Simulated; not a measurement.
# Si_Zr (+1) in a 96-atom cell of ZrO2 (P2_1/c), part 2 of 2

Wanted: the geometry of Si_Zr at charge +1 in ZrO2 (P2_1/c), and the states that it brings. We take a cell of 96 host atoms with 1 Zr taken out and 1 Si put in.

Plane-wave PAW DFT, r2SCAN; relaxation and single points of a defect supercell at fixed charge in a uniform background.

So far: The starting structure; Geometry, r2SCAN.

## (2) Geometry, r2SCAN (continued)

Level of this step: plane-wave PAW DFT, r2SCAN; relaxation of all atoms of a defect supercell at fixed charge in a uniform background; PAW set soft_1.

The steps of the relaxation:

```tsv
step	energy less that of the first step (eV)	largest force component (eV/Å)
1	0.0000	2.7785
2	-2.5376	1.4684
3	-3.3764	1.0733
4	-4.1287	1.1831
5	-4.7272	0.5888
6	-4.9515	0.5202
7	-4.9938	0.4219
8	-5.0245	0.3276
9	-5.0465	0.1489
10	-5.0476	0.0833
11	-5.0494	0.0509
12	-5.0481	0.0870
13	-5.0503	0.0323
14	-5.0510	0.0357
15	-5.0517	0.0499
16	-5.0525	0.0317
17	-5.0530	0.0163
18	-5.0530	0.0163
```

Relaxation step 12 was tried and not accepted.

The atoms that moved most (Å, from the sites as typed, ahead of the random displacement, the mean shift of all atoms taken out):

```tsv
atom	dx	dy	dz	length
O90	0.278	-0.405	-0.071	0.496
O68	0.016	0.399	-0.256	0.474
O93	0.153	0.299	0.292	0.445
O91	-0.210	-0.180	0.256	0.377
Si88	-0.019	-0.205	-0.300	0.364
O24	0.174	0.029	0.003	0.177
O77	0.067	-0.133	0.069	0.164
O58	-0.146	0.069	-0.014	0.162
```

The largest force component ends at 0.0163 eV/Å, within the tolerance of 0.02 eV/Å. The energy fell by 5.05 eV, counted from the randomly displaced start.

Neighbours of Si88 at the end:

```tsv
atom	distance (Å)
O24	1.762
O77	1.836
O68	1.839
O90	1.848
O91	1.851
O58	1.865
O93	3.020
Zr1	3.137
```

## (3) Levels and charges at this geometry

Defect states can disperse in a cell of this size, so the energy is taken again at a 2×2×2 shifted mesh, on the relaxed structure. This run also reports how far each state near the gap is spread, and the spin density at the nuclei.

The sampling is now a 2×2×2 shifted mesh.

The input, qp1_M1.point/input.yaml:

```yaml
crystal:
  checkpoint: "../qp1_M1.relax.run"
  host: checkpoint
total_charge: 1
basis:
  ecutwfc: 500
  xc_grid: 2
hamiltonian:
  xc: r2scan
  pseudopotentials: { kind: paw, paw: { folder: soft_1 } }
kpoints:
  mp_grid: { grid: [2, 2, 2], shift: [0.5, 0.5, 0.5] }
magnetization:
  spin_polarized: true
  initial_magnetization: 1
  spin_locking: { lock_magnetization: hard }
scf:
  occupations: { method: fermi_dirac, width: 0.01 }
  max_iter: 100
output:
  forces: true
  eigenvalues: true
  charged_corrections:
    epsilon: [[5.41, 0.0, 0.17], [0.0, 5.46, 0.0], [0.17, 0.0, 5.06]]
    static_epsilon: [[24.57, 0.0, 1.56], [0.0, 22.75, 0.0], [1.56, 0.0, 17.9]]
    defect_position: [0.638072, 0.521056, 0.60488]
  eigenstates: { localisation: true }
  populations: true
  efg: {}
checkpoint:
  read: "../qp1_M1.relax.run"
  write: "../qp1_M1.point.run"
  compress: false
  write_wavefunctions: false
  write_every: 100000
```

Launch:

```console
$ dft run input.yaml --threads 8 --pin off --max-ram 15073MiB --backend cpu --events-out ev --progress --plain --runs-dir out
```

Numbers of over 12 decimals in the logs are rounded to 6 here.

The log of the run:

```text
[...]
crystal.checkpoint: the structure is that of <dir>, a `relax` run, at its step 18: its result, under r2scan at a charge of 1 e; 96 atoms read, 0 with a starting moment; crystal.structure_sha256 for this input is
Zr: output.efg is read without spin–orbit coupling, which moves field gradients at and beside such atoms by some per cent and up to a factor of two; PAW files take it under magnetization.noncollinear and magnetization.spin_orbit
[...]
Crystal: 96 atoms, lattice volume = 1132.759 Å³
Basis set: ecut = 500 eV, 28759 PW (Γ), exchange–correlation on 160×160×160 points (8 copies of the dense FFT grid, shifted against one another)
Bands: 476, of which v1, the nominal top of the filled ones, is band 380 counted from 1 (379 counted from 0)
Symmetry: 1 space group operations
[...]
k-points: 4 of 8 (time reversal used)
[...]
Stability of the state it starts from, as read at its close in the collinear treatment: not read, because the mixer in use, unlike msr1, does not test its closes by its own steps (another_mixer); its run was given moments
Starting moments: Σ|m| = 1 μB on 96 of 96 sites; this step starts from the density that it was given
[...]
SCF iter   7: F=-167273.638636 eV  HF=-167273.638636 eV  |F-HF|=9.81e-9  |Δ(HF+E_count)|=   3.11e-8  Δρ=1.83e-6 (↑1.54e-6 ↓1.83e-6)  dr2=6.39e-8  dr2_τ=5.73e-10  dr2_m=8.69e-10  M=1.000 μB ∫|m|=1.188 μB  ethr=1.32e-11  ⟨swp⟩=4.9  Hψ=11207  notcnv=0
SCF 1 converged in 7 iterations: F = -167273.638636 eV  dr2 = 6.39e-8
[...]
this state was not tested for a lower state beside it, because the mixer in use, unlike msr1, does not test its closes by its own steps (another_mixer; see scf.mixing.algorithm and scf.lower_state_search)
SCF converged after 7 iterations
Magnetization: 1.0000 μB (380.0000 up, 379.0000 down)
Absolute magnetization: 1.1886 μB (∫|ρ↑−ρ↓|, with the PAW one-centre terms)
[...]
Per-site moments (μB) at R_I (Å): [(-0.00149615, 0.844744), (4.003429549389414e-5, 0.846521), (-4.698372960149303e-6, 0.845192), [... 93 left out ...]
Free energy (F): -167273.638636 eV
[...]
Internal energy: -167273.638636 eV  (E = F + TS)
E sigma→0 (E₀):  -167273.638636 eV
Fermi energy:    10.212822 (↑ 11.934155, ↓ 10.212657) eV
[...]
--- Forces (eV/Å), atoms counted from 1 ---
  atom   1  Zr    -0.00266959     0.00382619    -0.00304454
  atom   2  Zr    -0.00592245    -0.00031614     0.00332130
  [... 21 atoms left out ...]
  atom  24  O      0.00828901     0.00203879     0.00321340
  [... 33 atoms left out ...]
  atom  58  O      0.00276658    -0.00139480    -0.00339474
  [... 9 atoms left out ...]
  atom  68  O      0.00348659    -0.00684194     0.00687648
  [... 6 atoms left out ...]
  atom  75  Zr     0.01754573    -0.00105444     0.00227472
  [... 1 atom left out ...]
  atom  77  O     -0.00407284     0.00274119     0.00042638
  [... 10 atoms left out ...]
  atom  88  Si     0.00956802     0.01543770    -0.01411431
  [... 1 atom left out ...]
  atom  90  O     -0.01229811    -0.00755501    -0.00456008
  atom  91  O     -0.00594409    -0.00974829     0.00748233
  [... 1 atom left out ...]
  atom  93  O     -0.00676484    -0.00220104     0.00139043
  [... 3 atoms left out ...]
  max |Σ_I F_I| component: 7.07e-4 eV/Å
--- PAW observables at the nuclei: V_zz in 10²¹ V/m², potentials from the cell's mean, atoms counted from 1 ---
  atom   1  Zr V_zz =    +6.516063   η = 0.0781   by run symmetry: allowed
            electrostatic potential = -5924.372508 V   contact ρ = 508398.352805 e/Å³   contact ρ_s (e/Å³): all electrons -0.033258, valence -0.035440
  [... 44 lines on atoms farther from the defect left out ...]
  atom  24  O  V_zz =    +4.820813   η = 0.8991   by run symmetry: allowed
[...]
atom  58  O  V_zz =    +4.837611   η = 0.3562   by run symmetry: allowed
[...]
atom  68  O  V_zz =    +6.304022   η = 0.1685   by run symmetry: allowed
[...]
atom  75  Zr V_zz =    +7.750934   η = 0.5718   by run symmetry: allowed
[...]
atom  77  O  V_zz =    +3.355281   η = 0.6191   by run symmetry: allowed
[...]
atom  88  Si V_zz =    +1.607729   η = 0.6358   by run symmetry: allowed
[...]
atom  90  O  V_zz =   +15.978082   η = 0.8223   by run symmetry: allowed
[...]
atom  91  O  V_zz =    +5.078239   η = 0.3873   by run symmetry: allowed
[...]
atom  93  O  V_zz =    -2.735328   η = 0.0551   by run symmetry: allowed
[...]
F Makov-Payne    = n/a  (the rows are of the electrons' constant alone; dft place-levels tells what screens the charge)
[...]
--- Band table (eV; the first three rows and the last of 8) ---
[...]
[... further k-points left out ...]
--- Löwdin populations: 96 sites ---
  site symbol       q [e]    m [muB]
     0     Zr     10.4289    -0.0051
     1     Zr     10.4378    -0.0001
  [... 21 atoms left out ...]
    23      O      6.7042     0.1631
  [... 33 atoms left out ...]
    57      O      6.7461     0.0029
  [... 9 atoms left out ...]
    67      O      6.7677     0.0060
  [... 6 atoms left out ...]
    74     Zr     10.4159    -0.0018
  [... 1 atom left out ...]
    76      O      6.7135     0.0028
  [... 10 atoms left out ...]
    87     Si      2.4006    -0.0214
  [... 1 atom left out ...]
    89      O      6.5344     0.7098
    90      O      6.7702     0.0263
  [... 1 atom left out ...]
    92      O      6.6580     0.0860
  [... 3 atoms left out ...]
  spilling = 0.004304 (of n_electrons = 759.000000)
```

It took 4.9 min on 8 threads of Arm Neoverse V2, shared host; peak memory 11 GiB.

Under r2SCAN at a 2×2×2 shifted mesh the largest force component on this structure is 0.02 eV/Å.

States next to the filling edge at the first k-point, on the run's own zero (eigenstates.tsv). The participation number counts the atoms that a state is spread over, of 96; bands count from 0.

```tsv
spin	band	energy (eV)	occupation	participation	largest share on	share
down	373	9.425	1.00	40.9	O11	0.06
down	374	9.493	1.00	48.6	O91	0.05
down	375	9.520	1.00	38.4	O18	0.06
down	376	9.614	1.00	28.3	O47	0.07
down	377	9.734	1.00	24.6	O93	0.13
down	378	9.816	1.00	16.2	O93	0.15
down	379	10.599	0.00	2.6	O90	0.60
down	380	14.070	0.00	48.7	Zr49	0.07
down	381	14.202	0.00	50.4	Zr15	0.05
down	382	14.283	0.00	48.7	Zr38	0.06
down	383	14.387	0.00	35.0	Zr38	0.10
up	374	9.420	1.00	41.2	O59	0.06
up	375	9.476	1.00	46.4	O84	0.05
up	376	9.511	1.00	39.0	O18	0.08
up	377	9.626	1.00	16.8	O93	0.20
up	378	9.646	1.00	27.9	O47	0.07
up	379	9.788	1.00	19.0	O95	0.12
up	380	14.069	0.00	48.5	Zr49	0.07
up	381	14.200	0.00	50.2	Zr15	0.05
up	382	14.275	0.00	44.5	Zr38	0.07
up	383	14.371	0.00	36.8	Zr38	0.09
up	384	14.430	0.00	50.9	Zr49	0.05
```

Under r2SCAN at the first k-point of a 2×2×2 shifted mesh, the highest filled state is spin down, spread over 16 of 96 atoms, and the lowest empty one, 0.78 eV above it, is spin down, spread over 3 of 96 atoms.

Valence electrons by atom (Löwdin), nearest atoms first, with the excess over far atoms of the same element, which can also hold differences between inequivalent host sites (the log counts sites from 0):

```tsv
atom	distance from the centre (Å)	electrons	excess
Si88	0.36	2.401	-
O90	1.58	6.534	-0.187
O68	1.73	6.768	0.046
O91	1.81	6.770	0.049
O24	1.90	6.704	-0.017
O77	2.04	6.713	-0.008
O58	2.15	6.746	0.025
O93	2.69	6.658	-0.064
```

The largest moments in the atoms' spheres: O90 0.58, O24 0.14, O93 0.08, O91 0.02, O89 0.02, O11 0.01 μB.

Isotropic hyperfine couplings from the contact spin densities (Fermi contact term with core polarisation, no dipolar part), the largest:

```tsv
atom	isotope	distance from the centre (Å)	contact spin density (e/Å³)	A (MHz)
O90	17O	1.58	0.760	-68.3
Si88	29Si	0.36	-0.191	25.1
O24	17O	1.90	0.279	-25.0
O93	17O	2.69	0.108	-9.7
Zr87	91Zr	3.50	-0.109	6.7
Zr38	91Zr	3.97	-0.0577	3.6
O89	17O	3.82	0.0304	-2.7
O77	17O	2.04	-0.0239	2.1
Zr1	91Zr	3.36	-0.0333	2.1
O11	17O	3.77	0.0182	-1.6
```

From the caveats of place-levels on the r2SCAN run of this state at a 2×2×2 shifted mesh, each cut to its opening words:

- charge +1 (1 μB): the far atoms show a dipole or second moment of the defect's charge, for which the correction takes or leaves out 0.216 eV: further moments aren't read, and [...]
- charge +1 (1 μB): its displacements don't fall off away from the defect: farther atoms stand 0.038 Å off the host's places
- charge +1 (1 μB): flagged: stability check not made

## (4) Outcome

| Quantity | Value |
| --- | --- |
| charge | +1 |
| total moment | 1.00 μB, locked in the input |
| energy gained in the first finished relaxation of this state as set up | 5.05 eV, from the randomly displaced start |
| largest displacement from the ideal sites | 0.50 Å |
| neighbours of Si88 | O 1.76, O 1.84, O 1.84, O 1.85, O 1.85, O 1.86 Å |
| correction by place-levels, image charge and alignment (r2SCAN) | -0.15 eV |
| move of Si88 off its site | 0.36 Å |
| highest filled state at the first k-point | spin down, spread over 16 of 96 atoms |
| lowest empty state at the first k-point | 0.78 eV above it, spin down, spread over 3 of 96 atoms |
| largest moment in an atom's sphere | 0.58 μB on O90 |
| largest contact hyperfine coupling | -68 MHz (17O, O90) |

**Reading.** At charge +1 the cell relaxes by 5.05 eV from its start (a figure that depends in part on that start) in its first finished relaxation; after the last one (r2SCAN) atoms stand up to 0.50 Å from the ideal sites; at the first k-point the highest filled state is spread over 16 of 96 atoms and the lowest empty one lies 0.78 eV above it. place-levels (r2SCAN) holds charge +1 at 1 μB, and puts (+1/0) at 0.08 eV above the valence top, with a gap of 4.16 eV. The energy fell by 5.053 eV from the randomly displaced start; against the sites as typed, O90 ends farthest off, by 0.50 Å, once the mean shift is taken out. Against a neutral run at the same places, place-levels reads the difference in charge as narrow (0.63 Å where it is widest against the cell, wide from 1.81 Å); the carrier so read can be that of either run. Limits: r2SCAN makes the gap too small and tends to spread out bound carriers.

[Logs are printed without paths, hosts, clocks, repeated set-up lines and the standing remarks that a program may print on its own settings, such as how far it seeks lower states.]

[Hosts, paths, dates, database ids (printed as entryN), source tags and the programs' standing remarks are cut or masked in the printed files.]

[A defect's name tells the site on which it was built; relaxed atoms can leave that site.]

[For some hosts the program warned that the k-mesh of the response run may be too coarse for force constants and the static dielectric constant; such warnings are not shown here.]
